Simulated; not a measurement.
**SnF4 (I4/mmm): the host for defect calculations**

Before any defect goes in: SnF4 (I4/mmm) at rest, and how it screens a charge.

Method: plane-wave PAW DFT, LDA; relaxation of the host's cell and atoms, in the first sound run; inputs show where later runs differ.

**1. Set-up**

Symmetry: I4/mmm, No. 139, tetragonal system. The conventional cell has a = 4.078 Å, b = 4.078 Å, c = 7.769 Å, α = 90.00°, β = 90.00°, γ = 90.00°. Sn has 6 F at 1.90 to 2.04 Å nearest. Nearest to F lie 1 Sn at 1.90 Å. F has 2 Sn at 2.04 Å nearest. Farther neighbours and most contacts between anions are not listed.

**2. Host cell relaxation**

Cell and atoms are relaxed together, until forces and stress fall under their thresholds.

Input file cell/input.yaml:

```yaml
crystal:
  lattice:
    - [-2.0391568, 2.0391568, 3.8846531]
    - [2.0391568, -2.0391568, 3.8846531]
    - [2.0391568, 2.0391568, -3.8846531]
  atoms:
    - { symbol: Sn, position: [0.0, 0.0, 0.0] }
    - { symbol: F, position: [0.7556089, 0.7556089, 0.0] }
    - { symbol: F, position: [0.5, 0.0, 0.5] }
    - { symbol: F, position: [0.0, 0.5, 0.5] }
    - { symbol: F, position: [0.2443911, 0.2443911, 0.0] }
basis:
  ecutwfc: 420
  xc_grid: 2
hamiltonian:
  xc: lda
kpoints:
  mp_grid: { grid: [10, 10, 10] }
scf:
  occupations: { method: fixed }
  max_iter: 100
relax:
  f_tol: 0.005
  max_steps: 60
  cell: {}
output:
  forces: true
  stress: true
checkpoint:
  write: "../cell.run"
  compress: false
  write_wavefunctions: false
  write_every: 100000
```

Run with:

```sh
$ dft run input.yaml --threads 4 --pin off --max-ram 9420MiB --backend cpu --events-out ev --progress --plain --runs-dir out
```

Numbers of over 12 decimals in the logs are rounded to 6 here.

The log of the run:

```text
[... repeated set-up lines and file paths are left out, and long positions are rounded to six places ...]
Engine: dft, aarch64-unknown-linux-gnu
Pseudopotentials: kind: paw
Pseudopotential: Sn, paw, valence charge 14, recommended cutoff 420 eV (normal), Sn.paw
Pseudopotential: F, paw, valence charge 7, recommended cutoff 420 eV (normal), F.paw
Functional definition: SPW92
  exchange = slater_x
  correlation = pw_c
Crystal: 5 atoms, lattice volume = 64.612 Å³
Basis set: ecut = 420 eV, 1257 PW (Γ), exchange–correlation on 72×72×72 points (8 copies of the dense FFT grid, shifted against one another)
Bands: 26, of which v1, the nominal top of the filled ones, is band 21 counted from 1 (20 counted from 0)
Symmetry: 16 space group operations
Space group: I4/mmm (ITA 139), of the structure as read, at distance tolerance 4.0e-5 Å
k-points: 102 of 1000
Non-local potential: Sn, projectors of the file, l = 0: 2, l = 1: 2, l = 2: 2, l = 3: 2
Non-local potential: F, projectors of the file, l = 0: 2, l = 1: 2, l = 2: 1
PAW form: soft (Blöchl's): semilocal exchange-correlation on the pseudo side does not see the compensation charge
PAW frozen core: Sn, regenerated for the run's functional, and the local potential with it (the file was generated under x = pbe(κ = 0.804, μ = 0.219515), c = pbe(β = 0.066725))
PAW frozen core: F, regenerated for the run's functional, and the local potential with it (the file was generated under x = pbe(κ = 0.804, μ = 0.219515), c = pbe(β = 0.066725))
PAW one-centre angular grid: Sn, 590 points (default); XC on 64 Gauss nodes
PAW one-centre angular grid: F, 110 points (default); XC on 64 Gauss nodes
Initial density: superposition of atomic densities (neutral atoms: chi_scale 0, normalization atom), corrected by the library's trained network
Initial wavefunctions: pseudopotential atomic-orbital guess
Functional: x = slater, c = lda
SCF iter   1: F=—  HF=-9055.202247 eV  |F-HF|=—  |Δ(HF+E_count)|=         —  Δρ=2.14e-2  dr2=2.03e-1  ethr=1.77e-3  ⟨swp⟩=4.5  Hψ=10857  notcnv=0  defer=297
preconditioner: auto → none  [insulator: Δε(μ)=2.945 eV  Ē_g=19.912 eV  n_scr=14 (ndim 8)  ℏωp=29.9 eV  f_vac=0.091  ε∞_Penn≈3.3]
SCF iter   2: F=—  HF=-9055.152387 eV  |F-HF|=—  |Δ(HF+E_count)|=   4.99e-2  Δρ=1.04e-2  dr2=3.40e-2  ethr=4.83e-4  ⟨swp⟩=2.3  Hψ=5622  notcnv=0  defer=294
SCF iter   3: F=—  HF=-9055.140898 eV  |F-HF|=—  |Δ(HF+E_count)|=   1.15e-2  Δρ=2.00e-3  dr2=1.26e-3  ethr=8.11e-5  ⟨swp⟩=2.7  Hψ=4198  notcnv=0  defer=203
automatic band count: iteration 3 solves 25 bands in place of 26: the levels show a gap, and the empty bands left out lie too high to hold charge; the band table lists the bands solved (type scf.n_extra_bands for more)
SCF iter   4: F=—  HF=-9055.140553 eV  |F-HF|=—  |Δ(HF+E_count)|=   3.45e-4  Δρ=1.06e-3  dr2=4.77e-4  ethr=3.00e-6  ⟨swp⟩=2.6  Hψ=4629  notcnv=0  defer=204
SCF iter   5: F=—  HF=-9055.140422 eV  |F-HF|=—  |Δ(HF+E_count)|=   1.31e-4  Δρ=2.62e-4  dr2=1.63e-5  ethr=1.14e-6  ⟨swp⟩=2.0  Hψ=3736  notcnv=0  defer=203
SCF iter   6: F=—  HF=-9055.140416 eV  |F-HF|=—  |Δ(HF+E_count)|=   5.72e-6  Δρ=2.58e-5  dr2=2.11e-7  ethr=3.88e-8  ⟨swp⟩=2.6  Hψ=4672  notcnv=0
SCF iter   7: F=-9055.140416 eV  HF=-9055.140416 eV  |F-HF|=8.69e-10  |Δ(HF+E_count)|=   3.19e-8  Δρ=4.14e-6  dr2=4.05e-9  ethr=2.38e-10  ⟨swp⟩=4.3  Hψ=8628  notcnv=0
SCF 1 converged in 7 iterations: F = -9055.140416 eV  dr2 = 4.05e-9
  greatest PAW one-centre occupation: 0.997 electrons in one spin orbital (limit 2), on the Sn atom at site 0 (counted from 0), in its partial waves of l = 2
relax step   1: F+E_penalty+E_count = -9055.14041625 eV  Δ(F+E_penalty+E_count) = +0.000e0 eV  max|allowed force component| = 4.271e-1 eV/Å  Δτ_max = 0.0000 Å  P = -3.796 GPa  Ω = 64.612 Å³  (7 SCF iters, dr2 threshold 1.00e-7 eV, accepted)
[... the SCF cycles and remarks between the steps are left out from here to the last step ...]
relax step   2: F+E_penalty+E_count = -9055.17773311 eV  Δ(F+E_penalty+E_count) = -3.732e-2 eV  max|allowed force component| = 4.292e-2 eV/Å  Δτ_max = 0.0223 Å  P = -0.336 GPa  Ω = 62.444 Å³  energy of the carried Pulay correction = +1.578e-2 eV  (6 SCF iters, dr2 threshold 5.00e-7 eV, accepted)
relax step   3: F+E_penalty+E_count = -9055.17812731 eV  Δ(F+E_penalty+E_count) = -3.942e-4 eV  max|allowed force component| = 5.141e-4 eV/Å  Δτ_max = 0.0044 Å  P = -0.002 GPa  Ω = 62.421 Å³  energy of the carried Pulay correction = +1.595e-2 eV  (4 SCF iters, dr2 threshold 3.02e-7 eV, accepted)
relax step   4: F+E_penalty+E_count = -9055.16508452 eV  Δ(F+E_penalty+E_count) = +1.304e-2 eV  max|allowed force component| = 1.155e-3 eV/Å  Δτ_max = 0.0000 Å  P = -0.363 GPa  Ω = 62.421 Å³  stress off target by 4.42e-1 GPa  SCF on the basis re-selected at this cell (its energy is not comparable with the rows above)  (7 SCF iters)
relax step   5: F+E_penalty+E_count = -9055.16955821 eV  Δ(F+E_penalty+E_count) = -4.474e-3 eV  max|allowed force component| = 8.949e-3 eV/Å  Δτ_max = 0.0134 Å  P = +0.021 GPa  Ω = 61.885 Å³  energy of the carried Pulay correction = +3.798e-3 eV  (5 SCF iters, dr2 threshold 4.89e-7 eV, accepted)
relax step   6: F+E_penalty+E_count = -9055.16944401 eV  Δ(F+E_penalty+E_count) = +1.142e-4 eV  max|allowed force component| = 2.830e-3 eV/Å  Δτ_max = 0.0006 Å  P = -0.002 GPa  Ω = 61.904 Å³  energy of the carried Pulay correction = +3.674e-3 eV  (4 SCF iters, dr2 threshold 4.25e-8 eV, accepted)
relax step   7: F+E_penalty+E_count = -9055.16591865 eV  Δ(F+E_penalty+E_count) = +3.525e-3 eV  max|allowed force component| = 2.237e-3 eV/Å  Δτ_max = 0.0000 Å  P = -0.052 GPa  Ω = 61.904 Å³  stress off target by 1.19e-1 GPa  SCF on the basis re-selected at this cell (its energy is not comparable with the rows above)  (6 SCF iters)
relax step   8: F+E_penalty+E_count = -9055.16653489 eV  Δ(F+E_penalty+E_count) = -6.162e-4 eV  max|allowed force component| = 5.037e-4 eV/Å  Δτ_max = 0.0023 Å  P = -0.004 GPa  Ω = 61.822 Å³  energy of the carried Pulay correction = +5.897e-4 eV  (5 SCF iters, dr2 threshold 3.52e-8 eV, accepted)
iter 1 solved again at ethr=9.56e-8 eV; its pass at ethr=3.10e-3 eV (dr2=4.02e-5 eV) is discarded
SCF iter   1: F=—  HF=-9055.165867 eV  |F-HF|=—  |Δ(HF+E_count)|=         —  Δρ=2.13e-5  dr2=3.68e-8  ethr=9.56e-8  ⟨swp⟩=3.0  Hψ=18085  notcnv=0  defer=304
SCF iter   2: F=—  HF=-9055.165868 eV  |F-HF|=—  |Δ(HF+E_count)|=   9.60e-7  Δρ=9.48e-6  dr2=1.13e-8  ethr=8.76e-11  ⟨swp⟩=2.2  Hψ=4733  notcnv=0  defer=276
SCF iter   3: F=—  HF=-9055.165868 eV  |F-HF|=—  |Δ(HF+E_count)|=   2.55e-9  Δρ=4.77e-6  dr2=5.07e-9  ethr=2.68e-11  ⟨swp⟩=2.0  Hψ=3665  notcnv=0  defer=277
SCF iter   4: F=—  HF=-9055.165868 eV  |F-HF|=—  |Δ(HF+E_count)|=   1.06e-9  Δρ=8.35e-7  dr2=2.59e-10  ethr=1.21e-11  ⟨swp⟩=2.0  Hψ=4439  notcnv=0  defer=276
SCF iter   5: F=-9055.165868 eV  HF=-9055.165868 eV  |F-HF|=1.46e-11  |Δ(HF+E_count)|=  5.09e-11  Δρ=2.72e-7  dr2=1.67e-11  ethr=1.00e-12  ⟨swp⟩=5.0  Hψ=10003  notcnv=0
SCF 9 converged in 5 iterations: F = -9055.165868 eV  dr2 = 1.67e-11
relax step   9: F+E_penalty+E_count = -9055.16586806 eV  Δ(F+E_penalty+E_count) = +6.668e-4 eV  max|allowed force component| = 6.887e-4 eV/Å  Δτ_max = 0.0000 Å  P = -0.008 GPa  Ω = 61.822 Å³  stress off target by 1.99e-2 GPa  SCF on the basis re-selected at this cell (its energy is not comparable with the rows above)  (5 SCF iters)
basis re-selected at this cell: Δ(F+E_penalty+E_count) = +6.668e-4 eV, ΔP = -0.004 GPa vs the last step (what re-selecting the basis moved, of the pressure what is left beyond the Pulay correction that the steps carried, after the strain that the cell walked [...]
SCF converged after 5 iterations
Free energy (F): -9055.165868 eV
Harris-Foulkes:  -9055.165868 eV  (|F-HF|=1.46e-11)
Internal energy: -9055.165868 eV  (E = F + TS)
E sigma→0 (E₀):  -9055.165868 eV
Fermi energy:    2.871482 eV
--- Per-component energies (eV) ---
  E_band       = -285.421789
  E_kinetic    = 1009.436133
  E_local      = -3280.353471  (includes V_loc(G=0)·N_el)
  E_nonlocal   = 279.087789
  E_hartree    = 1423.251165
  E_xc         = -684.981537
  E_vxc        = -495.842721  (∫ρ·V_xc dr)
  E_paw        = -4758.602306  (= ΣΔE_a)
  E_vpaw       = -644.259875  (= ΣTr[D̂ρ^β])
  E_aug_tail   = 0.008066  (compensation charges beyond the density's cutoff)
  E_ewald      = -3043.889613
  E_core_change = 0.877905  (= ΣΔE_core)
  E_smearing   = -0.000000  (= −TS)
  E_closure    = 0.000000  (closes the sum)
  Σ components = -9055.165868   (vs F -9055.165868, Δ=0.00e0)
--- Forces (eV/Å), atoms counted from 1 ---
  atom   1  Sn     0.00000000     0.00000000    -0.00000000
  atom   2  F      0.00000000    -0.00000000    -0.00068866
  atom   3  F      0.00000000     0.00000000     0.00000000
  atom   4  F      0.00000000    -0.00000000    -0.00000000
  atom   5  F     -0.00000000     0.00000000     0.00068866
  max |Σ_I F_I| component: 2.17e-19 eV/Å
--- Stress (GPa, compression-positive) ---
       -0.002351      -0.000000       0.000000
       -0.000000      -0.002351      -0.000000
        0.000000      -0.000000      -0.019940
  P = ⅓ Tr σ = -0.0082 GPa (-0.082 kbar)
--- Relaxed structure (6 steps of the walk, 6 accepted, 3 SCFs on fresh bases) ---
  F+E_penalty+E_count = -9055.16586806 eV   max|allowed force component| = 6.887e-4 eV/Å   (the final SCF, on the basis selected at the relaxed cell)
  cell:  # Å, volume = 61.8224 Å³
    - [-2.020666, 2.020666, 3.785271]
    - [2.020666, -2.020666, 3.785271]
    - [2.020666, 2.020666, -3.785271]
  atoms:
    - { symbol: Sn, position: [2.232790716855526e-19, 2.232790716855528e-19, 0] }
    - { symbol: F, position: [0.751360, 0.751360, 0] }
    - { symbol: F, position: [0.5, 2.232790716855539e-19, 0.5] }
    - { symbol: F, position: [2.2327907168555196e-19, 0.5, 0.5] }
    - { symbol: F, position: [0.248640, 0.248640, 0] }
```

Wall time 18 s (4 threads of Arm Neoverse V1, shared host); peak memory 0.45 GiB.

Relaxation path:

```
step  energy less that of the first step (eV)  largest force component (eV/Å)  pressure (GPa)  volume (Å³)
   1                                   0.0000                          0.4271           -3.80        64.61
   2                                  -0.0373                          0.0429           -0.34        62.44
   3                                  -0.0377                          0.0005            0.00        62.42
   4                                  -0.0247                          0.0012           -0.36        62.42
   5                                  -0.0291                          0.0089            0.02        61.89
   6                                  -0.0290                          0.0028            0.00        61.90
   7                                  -0.0255                          0.0022           -0.05        61.90
   8                                  -0.0261                          0.0005            0.00        61.82
  9*                                  -0.0255                          0.0007           -0.01        61.82
```

Relaxation steps marked * repeat the geometry before them on a plane-wave basis chosen anew for their cell, so energy and pressure can jump there. The log counts 3 steps on a newly chosen plane-wave basis, not all of them marked here; energy and pressure can jump at such steps.

Forces are held to the 16 operations that the run works with; a distortion that breaks them can't arise in this run.

| conventional cell, symmetrised | before | after | change |
| --- | --- | --- | --- |
| a (Å) | 4.078 | 4.041 | -0.9 % |
| b (Å) | 4.078 | 4.041 | -0.9 % |
| c (Å) | 7.769 | 7.571 | -2.6 % |
| volume (Å³/atom) | 12.92 | 12.36 | -4.3 % |

The atoms that moved most (Å, as changes of fractional coordinates times the final cell):

```
atom     dx     dy      dz  length
  F5  0.000  0.000   0.032   0.032
  F2  0.000  0.000  -0.032   0.032
```

Final coordinates:

```xyz
5
Lattice="-2.0207 2.0207 3.7853 2.0207 -2.0207 3.7853 2.0207 2.0207 -3.7853" Properties=species:S:1:pos:R:3 pbc="T T T"
Sn    0.0000    0.0000    0.0000
F     0.0000    0.0000    5.6882
F     0.0000    2.0207    0.0000
F     2.0207    0.0000    0.0000
F     0.0000    0.0000    1.8823
```

Numbers from this step:

```yaml
pressure: -0.008214 GPa
```

The relaxation ends with a largest force component of 6.9e-4 eV/Å and a pressure of -0.01 GPa.

**3. Dielectric tensors of the host**

The response to a uniform electric field gives the electronic dielectric tensor.

This step: plane-wave PAW DFPT, PBEsol; dielectric tensors, Born charges and zone-centre modes of the host.

Input file eps/input.yaml:

```yaml
crystal:
  lattice:
    - [-2.0206658311, 2.0206658311, 3.7852708551]
    - [2.0206658311, -2.0206658311, 3.7852708551]
    - [2.0206658311, 2.0206658311, -3.7852708551]
  atoms:
    - { symbol: Sn, position: [0.0, 0.0, 0.0] }
    - { symbol: F, position: [0.7513603541, 0.7513603541, 0.0] }
    - { symbol: F, position: [0.5, 0.0, 0.5] }
    - { symbol: F, position: [0.0, 0.5, 0.5] }
    - { symbol: F, position: [0.2486396459, 0.2486396459, 0.0] }
basis:
  ecutwfc: 420
hamiltonian:
  xc: pbesol
kpoints:
  mp_grid: { grid: [8, 8, 8] }
scf:
  occupations: { method: fixed }
  max_iter: 100
phonons:
  method: dfpt
  dielectric: true
  rigid_motions: translations
```

The log of the run:

```text
[...]
Crystal: 5 atoms, lattice volume = 61.822 Å³
Basis set: ecut = 420 eV, 1225 PW (Γ), exchange–correlation on 64×64×64 points (8 copies of the dense FFT grid, shifted against one another)
Bands: 26, of which v1, the nominal top of the filled ones, is band 21 counted from 1 (20 counted from 0)
Symmetry: 16 space group operations
k-points: 260 of 512 (irreducible under 1 space group operation, time reversal used)
[...]
SCF iter   1: F=—  HF=-9152.180983 eV  |F-HF|=—  |Δ(HF+E_count)|=         —  Δρ=1.55e-2  dr2=8.99e-2  ethr=1.77e-3  ⟨swp⟩=4.4  Hψ=27836  notcnv=0  defer=749
[...]
SCF iter   8: F=-9152.154795 eV  HF=-9152.154795 eV  |F-HF|=1.44e-10  |Δ(HF+E_count)|=   1.14e-8  Δρ=4.16e-7  dr2=5.94e-11  ethr=1.00e-12  ⟨swp⟩=10.7  Hψ=47868  notcnv=0
SCF 1 converged in 8 iterations: F = -9152.154795 eV  dr2 = 5.94e-11
[...]
NSCF: frozen V_eff on 3 k-points
DFPT response loops at Γ: preconditioner auto → none (the input reference at scf.mixing.eps_inf says where Resta's filter doesn't serve); β = 0.50; Broyden in place of MSR1
SCF converged after 8 iterations
Free energy (F): -9152.154795 eV
[...]
Internal energy: -9152.154795 eV  (E = F + TS)
E sigma→0 (E₀):  -9152.154795 eV
Fermi energy:    3.182144 eV
[...]
--- Band table (eV; the first three rows and the last of 260) ---
[...]
[... further k-points left out ...]
--- Phonons (Γ-DFPT): 7 representative perturbations + reference, on 260 of 512 k-points (Σ response iterations 22) ---
  k mesh reduced under 1 symmetry operation, with k and −k counted as one. Each operation leaves every solved perturbation unchanged. A smaller set is not considered because the run solves the response to a homogeneous field
  ASR residual: 2.468e-4 → 0.000e0 eV/Å²; symmetrization residual: 7.069e-6 eV/Å²
  ASR residual per site (eV/Å²): 1.21e-4 2.47e-4 1.55e-4 1.55e-4 2.47e-4
  Γ frequencies (cm⁻¹): 0.00 0.00 0.00 126.37 126.37 168.53 168.53 183.53 204.28 221.23 221.23 564.04 564.04 602.37 680.84
  ε∞ (high-frequency dielectric tensor):
        2.559572     0.000000     0.000000
        0.000000     2.559572     0.000000
        0.000000     0.000000     2.556862
  ε⁰ (static dielectric tensor: ions relaxed, cell fixed):
       12.475181    -0.000000    -0.000000
       -0.000000    12.475181    -0.000000
       -0.000000    -0.000000     4.332953
  ε⁰ − ε∞ (ionic part):
        9.915609    -0.000000    -0.000000
       -0.000000     9.915609    -0.000000
       -0.000000    -0.000000     1.776090
  softest optical mode at Γ: 126.37 cm⁻¹; the repairs (sum rule, projections) moved no ω² at Γ by more than (2.25 cm⁻¹)²
  Born effective charges Z* (e; rows j = field, columns β = displacement):
    site 0:
         4.38001    0.00000    0.00000
         0.00000    4.38001    0.00000
         0.00000   -0.00000    3.49126
    site 1:
        -0.72120    0.00000   -0.00000
         0.00000   -0.72120    0.00000
         0.00000    0.00000   -1.10090
    site 2:
        -0.63011    0.00000   -0.00000
         0.00000   -2.30750   -0.00000
        -0.00000   -0.00000   -0.64473
    site 3:
        -2.30750    0.00000   -0.00000
         0.00000   -0.63011   -0.00000
         0.00000    0.00000   -0.64473
    site 4:
        -0.72120    0.00000    0.00000
         0.00000   -0.72120    0.00000
        -0.00000    0.00000   -1.10090
  Z* charge neutrality: 6.141e-5 e pre-enforcement
  k-mesh period / interband length: 32.3 Å / 1.11 Å = 29.26 at k = (0.0000, 0.0000, 0.0000), direct gap 3.663 eV — 14 or more, which is no proof of convergence
  optical modes at Γ without the LO–TO term, one row a degenerate level:
      ω (cm⁻¹)  modes    IR ((D/Å)²/amu)
        126.37      2             8.3556
        168.53      2             0.0870
        183.53      1             0.0000
        204.28      1             1.7354
        221.23      2             0.0000
        564.04      2            15.4368
        602.37      1             0.0000
        680.84      1             4.5866
  optical modes at Γ + LO–TO along q̂ = [1.0000, 0.0000, 0.0000]:
      ω (cm⁻¹)  modes    IR ((D/Å)²/amu)
        126.37      1             4.1778
        168.00      1             0.0041
        168.53      1             0.0435
        183.53      1             0.0000
        204.28      1             1.7354
        221.23      2             0.0000
        238.43      1             2.0639
        564.04      1             7.7184
[...]
optical modes at Γ + LO–TO along q̂ = [0.0000, 1.0000, 0.0000]:
      ω (cm⁻¹)  modes    IR ((D/Å)²/amu)
[...]
564.04      1             7.7184
        602.37      1             0.0000
        662.10      1             9.8718
        680.84      1             4.5866
  optical modes at Γ + LO–TO along q̂ = [0.0000, 0.0000, 1.0000]:
      ω (cm⁻¹)  modes    IR ((D/Å)²/amu)
        126.37      2             8.3556
        168.53      2             0.0870
        183.53      1             0.0000
        221.23      2             0.0000
        249.03      1             1.2941
        564.04      2            15.4368
        602.37      1             0.0000
        727.02      1             5.0279
```

The job ended after 2.3 min (4 threads; peak memory 1.7 GiB).

Electronic dielectric tensor:

```
2.56 0.00 0.00
0.00 2.56 0.00
0.00 0.00 2.56
```

Static dielectric tensor:

```
12.48  0.00  0.00
 0.00 12.48  0.00
 0.00  0.00  4.33
```

The electronic dielectric tensor is isotropic, 2.56. The principal values of the static dielectric tensor are 4.33, 12.48 and 12.48.

(Part 1 of 3 ends here.)

[Logs are printed without paths, hosts, clocks, repeated set-up lines and the standing remarks that a program may print on its own settings, such as how far it seeks lower states.]

[Hosts, paths, dates, database ids (printed as entryN), source tags and the programs' standing remarks are cut or masked in the printed files.]

[Runs of the host that timed out are not shown.]

[For some hosts the program warned that the k-mesh of the response run may be too coarse for force constants and the static dielectric constant; such warnings are not always shown.]
